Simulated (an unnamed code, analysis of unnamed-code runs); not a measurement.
## A hop of Br in CsBr (Pm-3m), charge +1

How high is the barrier when Br changes place in CsBr (Pm-3m)? The case: V_Br hop (4.2 Å), charge +1, in a cell of 54 host atoms with 1 Br taken out.

Method: plane-wave PAW DFT, PBEsol; nudged elastic band between two relaxed defect structures at fixed charge in a uniform background; PAW set soft_1, in the unnamed code.

### 1. The structure

The cell holds 53 atoms: 27 Cs and 26 Br. Cell: a = 12.728 Å, b = 12.728 Å, c = 12.728 Å, α = 90.0°, β = 90.0°, γ = 90.0°. It derives from CsBr (space group Pm-3m). Nearest the centre at fractional (0.500, 0.667, 0.500): Br33 at 2.12 Å, Cs52 at 3.00 Å, Cs34 at 3.00 Å, Cs50 at 3.00 Å, Cs32 at 3.00 Å, Br16 at 4.74 Å, Br31 at 4.74 Å, Br35 at 4.74 Å. The cell carries charge +1.

The cell's shortest repeat is 12.7 Å.

### 2. Relaxation of the start point, charge +1

A barrier is counted from a minimum, so both ends are relaxed first. Small random displacements break the symmetry of the ideal sites, so that the defect can distort if it gains by it. The charge of +1 is set by the electron count, and a uniform background keeps the cell neutral.

File qp1.start/input.yaml:

```yaml
crystal:
  lattice:
    - [12.72793179, 0.0, 0.0]
    - [0.0, 12.72793179, 0.0]
    - [0.0, 0.0, 12.72793179]
  atoms:
    - { symbol: Cs, position: [0.0, 0.0, 0.0] }
    - { symbol: Br, position: [0.16666667, 0.16666667, 0.16666667] }
    - { symbol: Cs, position: [0.0, 0.0, 0.33333333] }
    - { symbol: Br, position: [0.16666667, 0.16666667, 0.5] }
    - { symbol: Cs, position: [0.0, 0.0, 0.66666667] }
    - { symbol: Br, position: [0.16666667, 0.16666667, 0.83333333] }
    - { symbol: Cs, position: [0.0, 0.33333333, 0.0] }
    - { symbol: Br, position: [0.16666667, 0.5, 0.16666667] }
    - { symbol: Cs, position: [0.0, 0.33333333, 0.33333333] }
    - { symbol: Br, position: [0.16666667, 0.5, 0.5] }
    - { symbol: Cs, position: [0.0, 0.33333333, 0.66666667] }
    - { symbol: Br, position: [0.16666667, 0.5, 0.83333333] }
    - { symbol: Cs, position: [0.0, 0.66666667, 0.0] }
    - { symbol: Br, position: [0.16666667, 0.83333333, 0.16666667] }
    - { symbol: Cs, position: [0.0, 0.66666667, 0.33333333] }
    - { symbol: Br, position: [0.16666667, 0.83333333, 0.5] }
    - { symbol: Cs, position: [0.0, 0.66666667, 0.66666667] }
    - { symbol: Br, position: [0.16666667, 0.83333333, 0.83333333] }
    - { symbol: Cs, position: [0.33333333, 0.0, 0.0] }
    - { symbol: Br, position: [0.5, 0.16666667, 0.16666667] }
    - { symbol: Cs, position: [0.33333333, 0.0, 0.33333333] }
    - { symbol: Br, position: [0.5, 0.16666667, 0.5] }
    - { symbol: Cs, position: [0.33333333, 0.0, 0.66666667] }
    - { symbol: Br, position: [0.5, 0.16666667, 0.83333333] }
    - { symbol: Cs, position: [0.33333333, 0.33333333, 0.0] }
    - { symbol: Br, position: [0.5, 0.5, 0.16666667] }
    - { symbol: Cs, position: [0.33333333, 0.33333333, 0.33333333] }
    - { symbol: Cs, position: [0.33333333, 0.33333333, 0.66666667] }
    - { symbol: Br, position: [0.5, 0.5, 0.83333333] }
    - { symbol: Cs, position: [0.33333333, 0.66666667, 0.0] }
    - { symbol: Br, position: [0.5, 0.83333333, 0.16666667] }
    - { symbol: Cs, position: [0.33333333, 0.66666667, 0.33333333] }
    - { symbol: Br, position: [0.5, 0.83333333, 0.5] }
    - { symbol: Cs, position: [0.33333333, 0.66666667, 0.66666667] }
    - { symbol: Br, position: [0.5, 0.83333333, 0.83333333] }
    - { symbol: Cs, position: [0.66666667, 0.0, 0.0] }
    - { symbol: Br, position: [0.83333333, 0.16666667, 0.16666667] }
    - { symbol: Cs, position: [0.66666667, 0.0, 0.33333333] }
    - { symbol: Br, position: [0.83333333, 0.16666667, 0.5] }
    - { symbol: Cs, position: [0.66666667, 0.0, 0.66666667] }
    - { symbol: Br, position: [0.83333333, 0.16666667, 0.83333333] }
    - { symbol: Cs, position: [0.66666667, 0.33333333, 0.0] }
    - { symbol: Br, position: [0.83333333, 0.5, 0.16666667] }
    - { symbol: Cs, position: [0.66666667, 0.33333333, 0.33333333] }
    - { symbol: Br, position: [0.83333333, 0.5, 0.5] }
    - { symbol: Cs, position: [0.66666667, 0.33333333, 0.66666667] }
    - { symbol: Br, position: [0.83333333, 0.5, 0.83333333] }
    - { symbol: Cs, position: [0.66666667, 0.66666667, 0.0] }
    - { symbol: Br, position: [0.83333333, 0.83333333, 0.16666667] }
    - { symbol: Cs, position: [0.66666667, 0.66666667, 0.33333333] }
    - { symbol: Br, position: [0.83333333, 0.83333333, 0.5] }
    - { symbol: Cs, position: [0.66666667, 0.66666667, 0.66666667] }
    - { symbol: Br, position: [0.83333333, 0.83333333, 0.83333333] }
total_charge: 1
basis:
  ecutwfc: 420
  xc_grid: 2
hamiltonian:
  xc: pbesol
  pseudopotentials: { kind: paw, paw: { folder: soft_1 }, xc_functional: pbe }
kpoints:
  mp_grid: { grid: [1, 1, 1], shift: [0.25, 0.25, 0.25] }
scf:
  occupations: { method: fixed }
  max_iter: 150
output:
  forces: true
relax:
  f_tol: 0.02
  max_steps: 70
  random_displacement: { amplitude: 0.03, seed: 6938 }
```

Launch:

```bash
> dft run input.yaml --threads 4 --pin off --max-ram 8478MiB --backend cpu --events-out ev --progress --plain --runs-dir out
```

Numbers of over 12 decimals in the logs are rounded to 6 here.

What it wrote:

```text
[... repeated set-up lines and file paths are left out, and long positions are rounded to six places ...]
The last accepted step is kept in <dir> (removed where the run ends without a failure and the disk answers)
Engine: dft, aarch64-unknown-linux-gnu
Pseudopotentials: kind: paw
Pseudopotential: Cs, paw, valence charge 9, recommended cutoff 420 eV (normal), soft_1/Cs.paw
Pseudopotential: Br, paw, valence charge 7, recommended cutoff 420 eV (normal), soft_1/Br.paw
Functional definition: PBEsol
  exchange = pbesol_x
  correlation = pbesol_c
Crystal: 53 atoms, lattice volume = 2061.928 Å³
Basis set: ecut = 420 eV, 40339 PW (Γ), exchange–correlation on 180×180×180 points (8 copies of the dense FFT grid, shifted against one another)
Bands: 265, of which v1, the nominal top of the filled ones, is band 212 counted from 1 (211 counted from 0)
Symmetry: 1 space group operations
k-points: 1
Non-local potential: Cs, projectors of the file, l = 0: 3, l = 1: 2, l = 2: 2, l = 3: 2
Non-local potential: Br, projectors of the file, l = 0: 2, l = 1: 2, l = 2: 2
PAW form: soft (Blöchl's): semilocal exchange-correlation on the pseudo side does not see the compensation charge
PAW frozen core: Cs, regenerated for the run's functional, and the local potential with it (the file was generated under x = pbe(κ = 0.804, μ = 0.219515), c = pbe(β = 0.066725))
PAW frozen core: Br, regenerated for the run's functional, and the local potential with it (the file was generated under x = pbe(κ = 0.804, μ = 0.219515), c = pbe(β = 0.066725))
PAW one-centre angular grid: Cs, 194 points (default); XC on 64 Gauss nodes
PAW one-centre angular grid: Br, 110 points (default); XC on 64 Gauss nodes
Initial density: superposition of atomic densities (chi_scale 0.1, normalization cell, long waves kept (reshape's long-wave potential 0.22 eV rms))
Initial wavefunctions: pseudopotential atomic-orbital guess
Functional: x = pbesol(κ = 0.804, μ = 0.123457), c = pbesol(β = 0.046)
SCF iter   1: F=—  HF=-222080.868200 eV  |F-HF|=—  |Δ(HF+E_count)|=         —  Δρ=2.89e-2  dr2=3.50e1  ethr=3.10e-3  ⟨swp⟩=6.0  Hψ=780  notcnv=0  defer=51
preconditioner: auto → Resta (q_TF=auto, 2.096 Å⁻¹)  ε∞=3.1  [insulator: Δε(μ)=2.072 eV  Ē_g=10.893 eV  n_scr=340 (ndim 8)  ℏωp=15.7 eV  f_vac=0.001  ε∞_Penn≈3.1]
SCF iter   2: F=—  HF=-222069.207465 eV  |F-HF|=—  |Δ(HF+E_count)|=    1.17e1  Δρ=9.73e-3  dr2=4.25e0  ethr=3.10e-3  ⟨swp⟩=4.0  Hψ=479  notcnv=0  defer=51
SCF iter   3: F=—  HF=-222067.659672 eV  |F-HF|=—  |Δ(HF+E_count)|=    1.55e0  Δρ=3.04e-3  dr2=3.19e-1  ethr=1.00e-3  ⟨swp⟩=3.0  Hψ=430  notcnv=0  defer=51
SCF iter   4: F=—  HF=-222067.644185 eV  |F-HF|=—  |Δ(HF+E_count)|=   1.55e-2  Δρ=5.07e-4  dr2=1.18e-2  ethr=7.52e-5  ⟨swp⟩=3.0  Hψ=387  notcnv=0  defer=51
SCF iter   5: F=—  HF=-222067.657701 eV  |F-HF|=—  |Δ(HF+E_count)|=   1.35e-2  Δρ=1.65e-4  dr2=1.62e-3  ethr=2.78e-6  ⟨swp⟩=7.0  Hψ=517  notcnv=0  defer=52
SCF iter   6: F=—  HF=-222067.660659 eV  |F-HF|=—  |Δ(HF+E_count)|=   2.96e-3  Δρ=4.65e-5  dr2=1.66e-4  ethr=3.83e-7  ⟨swp⟩=5.0  Hψ=433  notcnv=0  defer=51
SCF iter   7: F=—  HF=-222067.661016 eV  |F-HF|=—  |Δ(HF+E_count)|=   3.57e-4  Δρ=2.10e-5  dr2=1.78e-5  ethr=3.91e-8  ⟨swp⟩=3.0  Hψ=436  notcnv=0  defer=51
SCF iter   8: F=-222067.661049 eV  HF=-222067.661048 eV  |F-HF|=8.12e-7  |Δ(HF+E_count)|=   3.24e-5  Δρ=3.35e-6  dr2=4.18e-7  ethr=2.36e-9  ⟨swp⟩=4.0  Hψ=810  notcnv=0
SCF 1 converged in 8 iterations: F = -222067.661049 eV  dr2 = 4.18e-7
  greatest PAW one-centre occupation: 0.927 electrons in one spin orbital (limit 2), on the Cs atom at site 16 (counted from 0), in its partial waves of l = 0
relax step   1: F+E_penalty+E_count = -222067.66104912 eV  Δ(F+E_penalty+E_count) = +0.000e0 eV  max|allowed force component| = 2.733e-1 eV/Å  Δτ_max = 0.0000 Å  (8 SCF iters, dr2 threshold 1.00e-5 eV, accepted)
[... the SCF cycles and remarks between the steps are left out from here to the last step ...]
relax step   2: F+E_penalty+E_count = -222067.98337982 eV  Δ(F+E_penalty+E_count) = -3.223e-1 eV  max|allowed force component| = 1.115e-1 eV/Å  Δτ_max = 0.1313 Å  (5 SCF iters, dr2 threshold 4.67e-6 eV, accepted)
relax step   3: F+E_penalty+E_count = -222068.02909867 eV  Δ(F+E_penalty+E_count) = -4.572e-2 eV  max|allowed force component| = 2.981e-2 eV/Å  Δτ_max = 0.0675 Å  (6 SCF iters, dr2 threshold 7.77e-7 eV, accepted)
SCF iter   1: F=—  HF=-222068.031879 eV  |F-HF|=—  |Δ(HF+E_count)|=         —  Δρ=2.03e-4  dr2=1.19e-3  ethr=1.01e-5  ⟨swp⟩=6.0  Hψ=471  notcnv=0  defer=50
SCF iter   2: F=—  HF=-222068.031626 eV  |F-HF|=—  |Δ(HF+E_count)|=   2.53e-4  Δρ=8.71e-5  dr2=1.63e-4  ethr=2.81e-7  ⟨swp⟩=2.0  Hψ=357  notcnv=0  defer=49
SCF iter   3: F=—  HF=-222068.031608 eV  |F-HF|=—  |Δ(HF+E_count)|=   1.82e-5  Δρ=2.09e-5  dr2=1.37e-5  ethr=3.85e-8  ⟨swp⟩=2.0  Hψ=401  notcnv=0  defer=49
SCF iter   4: F=—  HF=-222068.030932 eV  |F-HF|=—  |Δ(HF+E_count)|=   6.76e-4  Δρ=2.96e-6  dr2=5.16e-7  ethr=3.22e-9  ⟨swp⟩=2.0  Hψ=345  notcnv=0  defer=49
SCF iter   5: F=-222068.030932 eV  HF=-222068.030932 eV  |F-HF|=4.77e-8  |Δ(HF+E_count)|=   1.73e-7  Δρ=1.12e-6  dr2=3.96e-8  ethr=2.36e-11  ⟨swp⟩=4.0  Hψ=878  notcnv=0
SCF 4 converged in 5 iterations: F = -222068.030932 eV  dr2 = 3.96e-8
relax step   4: F+E_penalty+E_count = -222068.03093193 eV  Δ(F+E_penalty+E_count) = -1.833e-3 eV  max|allowed force component| = 4.802e-3 eV/Å  Δτ_max = 0.0217 Å  (5 SCF iters, accepted)
SCF converged after 5 iterations
Free energy (F): -222068.030932 eV
Harris-Foulkes:  -222068.030932 eV  (|F-HF|=4.77e-8)
Internal energy: -222068.030932 eV  (E = F + TS)
E sigma→0 (E₀):  -222068.030932 eV
Fermi energy:    3.125505 eV
--- Per-component energies (eV) ---
  E_band       = -1489.294956
  E_kinetic    = 7336.293330
  E_local      = -10576.640788  (includes V_loc(G=0)·N_el)
  E_nonlocal   = 1990.131373
  E_hartree    = 3350.524314
  E_xc         = -9898.500580
  E_vxc        = -6577.783240  (∫ρ·V_xc dr)
  E_paw        = -193376.934250  (= ΣΔE_a)
  E_vpaw       = -362.346633  (= ΣTr[D̂ρ^β])
  E_aug_tail   = -0.000127  (compensation charges beyond the density's cutoff)
  E_ewald      = -20899.195675
  E_core_change = 6.291471  (= ΣΔE_core)
  E_smearing   = -0.000000  (= −TS)
  E_closure    = 0.000000  (closes the sum)
  E_deformation_potential = 11.652822  (in the stress; not in F)
  Σ components = -222068.030932   (vs F -222068.030932, Δ=0.00e0)
--- Forces (eV/Å), atoms counted from 1 ---
  atom   1  Cs    -0.00040988     0.00056480     0.00004883
  atom   2  Br    -0.00033014     0.00041788     0.00035208
  [... 7 atoms left out ...]
  atom  10  Br     0.00341406    -0.00031187    -0.00007041
  [... 5 atoms left out ...]
  atom  16  Br    -0.00149402     0.00166730     0.00006472
  [... 12 atoms left out ...]
  atom  29  Br     0.00010673    -0.00010928    -0.00440427
  [... 1 atom left out ...]
  atom  31  Br     0.00011576     0.00141751    -0.00151895
  atom  32  Cs     0.00114917    -0.00116050     0.00154020
  atom  33  Br     0.00017609    -0.00379230     0.00030989
  atom  34  Cs     0.00152214    -0.00194730    -0.00183328
  [... 10 atoms left out ...]
  atom  45  Br    -0.00336929    -0.00021889     0.00032097
  [... 4 atoms left out ...]
  atom  50  Cs    -0.00169358    -0.00175144     0.00177442
  [... 1 atom left out ...]
  atom  52  Cs    -0.00121069    -0.00092558    -0.00116879
  [... 1 atom left out ...]
  max |Σ_I F_I| component: 3.76e-6 eV/Å
--- Relaxed structure (4 steps of the walk, 4 accepted, 0 SCFs on fresh bases) ---
  F+E_penalty+E_count = -222068.03093193 eV   max|allowed force component| = 4.802e-3 eV/Å
  atoms:
    - { symbol: Cs, position: [-0.000250, 0.000122, -0.000137] }
    - { symbol: Br, position: [0.165698, 0.166093, 0.165816] }
    [... 7 atoms left out ...]
    - { symbol: Br, position: [0.179513, 0.500201, 0.499903] }
    [... 5 atoms left out ...]
    - { symbol: Br, position: [0.166251, 0.833649, 0.499883] }
    [... 12 atoms left out ...]
    - { symbol: Br, position: [0.499718, 0.500202, 0.820161] }
    [... 1 atom left out ...]
    - { symbol: Br, position: [0.499734, 0.833669, 0.166396] }
    - { symbol: Cs, position: [0.325163, 0.674740, 0.325273] }
    - { symbol: Br, position: [0.499717, 0.820423, 0.499854] }
    - { symbol: Cs, position: [0.325113, 0.674825, 0.674507] }
    [... 10 atoms left out ...]
    - { symbol: Br, position: [0.819912, 0.500197, 0.499859] }
    [... 4 atoms left out ...]
    - { symbol: Cs, position: [0.674333, 0.674805, 0.325216] }
    [... 1 atom left out ...]
    - { symbol: Cs, position: [0.674299, 0.674762, 0.674446] }
    [... 1 atom left out ...]
```

It took 78 s on 4 threads of Arm Neoverse V1, shared host; peak memory 2.7 GiB.

Relaxation path:

```csv
step,energy less that of the first step (eV),largest force component (eV/Å)
1,0.0000,0.2733
2,-0.3223,0.1115
3,-0.3681,0.0298
4,-0.3699,0.0048
```

The atoms that moved most (Å, from the sites as typed, ahead of the random displacement, the mean shift of all atoms taken out):

```csv
atom,dx,dy,dz,length
Cs50,0.101,0.101,-0.102,0.176
Cs34,-0.101,0.102,0.101,0.175
Cs27,-0.102,-0.101,-0.101,0.175
Cs46,0.101,-0.101,0.101,0.175
Cs28,-0.101,-0.101,0.101,0.175
Cs44,0.101,-0.101,-0.101,0.175
Cs32,-0.100,0.100,-0.101,0.174
Cs52,0.101,0.101,0.101,0.174
```

Neighbours of Br33 at the end:

```csv
atom,distance (Å)
Cs32,3.649
Cs52,3.649
Cs34,3.649
Cs50,3.649
Cs21,3.770
Cs38,3.771
Cs40,3.771
Cs23,3.771
```

Read from the output:

```yaml
free_energy: -222068.0309 eV
r_m_s_move_of_the_farther_half_of_the_atoms: 0.006574 Å
largest_move_from_the_ideal_geometry_of_this_structure_a_common_shift_of_the_far_atoms_taken_out: 0.1846 Å
```

The relaxation gained 0.370 eV and ended with a largest force component of 0.0048 eV/Å.

### 3. Relaxation of the end point, charge +1

The end point is relaxed in the same cell and settings, so that the two energies compare. Atoms more than 3.2 Å from the middle of the hop start where the first relaxation left them, the nearer ones on or close to their ideal places, with small random displacements.

File qp1.end/input.yaml:

```yaml
crystal:
  lattice:
    - [12.72793179, 0.0, 0.0]
    - [0.0, 12.72793179, 0.0]
    - [0.0, 0.0, 12.72793179]
  atoms:
    - { symbol: Cs, position: [2.43e-05, 9.077e-05, -1.811e-05] }
    - { symbol: Br, position: [0.16597283, 0.16606206, 0.16593503] }
[... 7 atom lines left out ...]
    - { symbol: Br, position: [0.1797874, 0.5001696, 0.50002218] }
[... 5 atom lines left out ...]
    - { symbol: Br, position: [0.16652553, 0.83361817, 0.50000216] }
[... 9 atom lines left out ...]
    - { symbol: Br, position: [0.49998391, 0.50013224, 0.17965881] }
[... 2 atom lines left out ...]
    - { symbol: Br, position: [0.49999287, 0.50017035, 0.82028023] }
[... 2 atom lines left out ...]
    - { symbol: Cs, position: [0.33333333, 0.66666667, 0.33333333] }
    - { symbol: Br, position: [0.5, 0.5, 0.5] }
    - { symbol: Cs, position: [0.33333333, 0.66666667, 0.66666667] }
    - { symbol: Br, position: [0.49999512, 0.83363907, 0.83346491] }
[... 9 atom lines left out ...]
    - { symbol: Br, position: [0.82018615, 0.50016595, 0.49997783] }
[... 4 atom lines left out ...]
    - { symbol: Cs, position: [0.66666667, 0.66666667, 0.33333333] }
    - { symbol: Br, position: [0.83347506, 0.83362595, 0.49999926] }
    - { symbol: Cs, position: [0.66666667, 0.66666667, 0.66666667] }
    - { symbol: Br, position: [0.83399812, 0.83418042, 0.83404143] }
total_charge: 1
basis:
  ecutwfc: 420
  xc_grid: 2
hamiltonian:
  xc: pbesol
  pseudopotentials: { kind: paw, paw: { folder: soft_1 }, xc_functional: pbe }
kpoints:
  mp_grid: { grid: [1, 1, 1], shift: [0.25, 0.25, 0.25] }
scf:
  occupations: { method: fixed }
  max_iter: 150
output:
  forces: true
relax:
  f_tol: 0.02
  max_steps: 70
  random_displacement: { amplitude: 0.01, seed: 6938 }
```

What it wrote:

```text
[...]
Crystal: 53 atoms, lattice volume = 2061.928 Å³
Basis set: ecut = 420 eV, 40339 PW (Γ), exchange–correlation on 180×180×180 points (8 copies of the dense FFT grid, shifted against one another)
Bands: 265, of which v1, the nominal top of the filled ones, is band 212 counted from 1 (211 counted from 0)
Symmetry: 1 space group operations
k-points: 1
[...]
SCF iter   1: F=—  HF=-222080.703975 eV  |F-HF|=—  |Δ(HF+E_count)|=         —  Δρ=2.89e-2  dr2=3.52e1  ethr=3.10e-3  ⟨swp⟩=10.0  Hψ=800  notcnv=0  defer=52
[...]
SCF iter   8: F=-222067.468976 eV  HF=-222067.468975 eV  |F-HF|=9.61e-7  |Δ(HF+E_count)|=   3.43e-5  Δρ=3.92e-6  dr2=5.74e-7  ethr=2.36e-9  ⟨swp⟩=4.0  Hψ=811  notcnv=0
SCF 1 converged in 8 iterations: F = -222067.468976 eV  dr2 = 5.74e-7
[...]
F+E_penalty+E_count = -222068.03092023 eV   max|allowed force component| = 5.802e-3 eV/Å
  atoms:
    - { symbol: Cs, position: [-7.137237328357107e-5, -3.595073114545106e-5, -5.35651584569885e-5] }
    - { symbol: Br, position: [0.165955, 0.167151, 0.165990] }
    [... 7 atoms left out ...]
    - { symbol: Br, position: [0.166414, 0.499667, 0.499976] }
    [... 5 atoms left out ...]
    - { symbol: Br, position: [0.179609, 0.833209, 0.499953] }
    [... 9 atoms left out ...]
    - { symbol: Br, position: [0.499911, 0.499677, 0.166447] }
    [... 2 atoms left out ...]
    - { symbol: Br, position: [0.499914, 0.499675, 0.833453] }
    [... 2 atoms left out ...]
    - { symbol: Cs, position: [0.325281, 0.658558, 0.325345] }
    - { symbol: Br, position: [0.499906, 0.512991, 0.499941] }
    - { symbol: Cs, position: [0.325297, 0.658562, 0.674581] }
    [... 10 atoms left out ...]
    - { symbol: Br, position: [0.833405, 0.499676, 0.499958] }
    [... 4 atoms left out ...]
    - { symbol: Cs, position: [0.674527, 0.658553, 0.325325] }
    [... 1 atom left out ...]
    - { symbol: Cs, position: [0.674531, 0.658562, 0.674554] }
    [... 1 atom left out ...]
[key lines of the parts left out:]
SCF converged after 5 iterations
Free energy (F): -222068.030920 eV
Fermi energy:    3.125623 eV
```

Elapsed: 77 s, on 4 threads; peak memory 2.7 GiB; 5 min of CPU time.

Relaxation path:

```csv
step,energy less that of the first step (eV),largest force component (eV/Å)
1,0.0000,0.4811
2,-0.4714,0.1994
3,-0.5593,0.0381
4,-0.5619,0.0058
```

The atoms that moved most (Å, from the sites as typed, ahead of the random displacement):

```csv
atom,dx,dy,dz,length
Br22,0.000,-0.336,0.000,0.336
Cs50,0.101,-0.104,-0.101,0.177
Cs32,-0.101,-0.104,-0.101,0.177
Cs34,-0.101,-0.104,0.101,0.177
Cs52,0.101,-0.104,0.101,0.177
Cs27,0.104,0.096,0.104,0.176
Cs44,-0.104,0.095,0.104,0.175
Cs46,-0.104,0.096,-0.104,0.175
```

Neighbours of Br33 at the end:

```csv
atom,distance (Å)
Cs32,3.648
Cs50,3.649
Cs52,3.649
Cs34,3.649
Cs44,3.770
Cs27,3.770
Cs46,3.771
Cs28,3.771
```

Read from the output:

```yaml
free_energy: -222068.0309 eV
r_m_s_move_of_the_farther_half_of_the_atoms: 0.006260 Å
largest_move_from_the_ideal_geometry_of_this_structure_a_common_shift_of_the_far_atoms_taken_out: 0.1856 Å
```

The relaxation gained 0.562 eV and ended with a largest force component of 0.0058 eV/Å. The end lies within 1 meV of the start.

[end of part 1 of 4]

[Logs are printed without paths, hosts, clocks, repeated set-up lines and the standing remarks that a program may print on its own settings, such as how far it seeks lower states.]

[Hosts, paths, dates, database ids (printed as entryN), source tags and the programs' standing remarks are cut or masked in the printed files.]
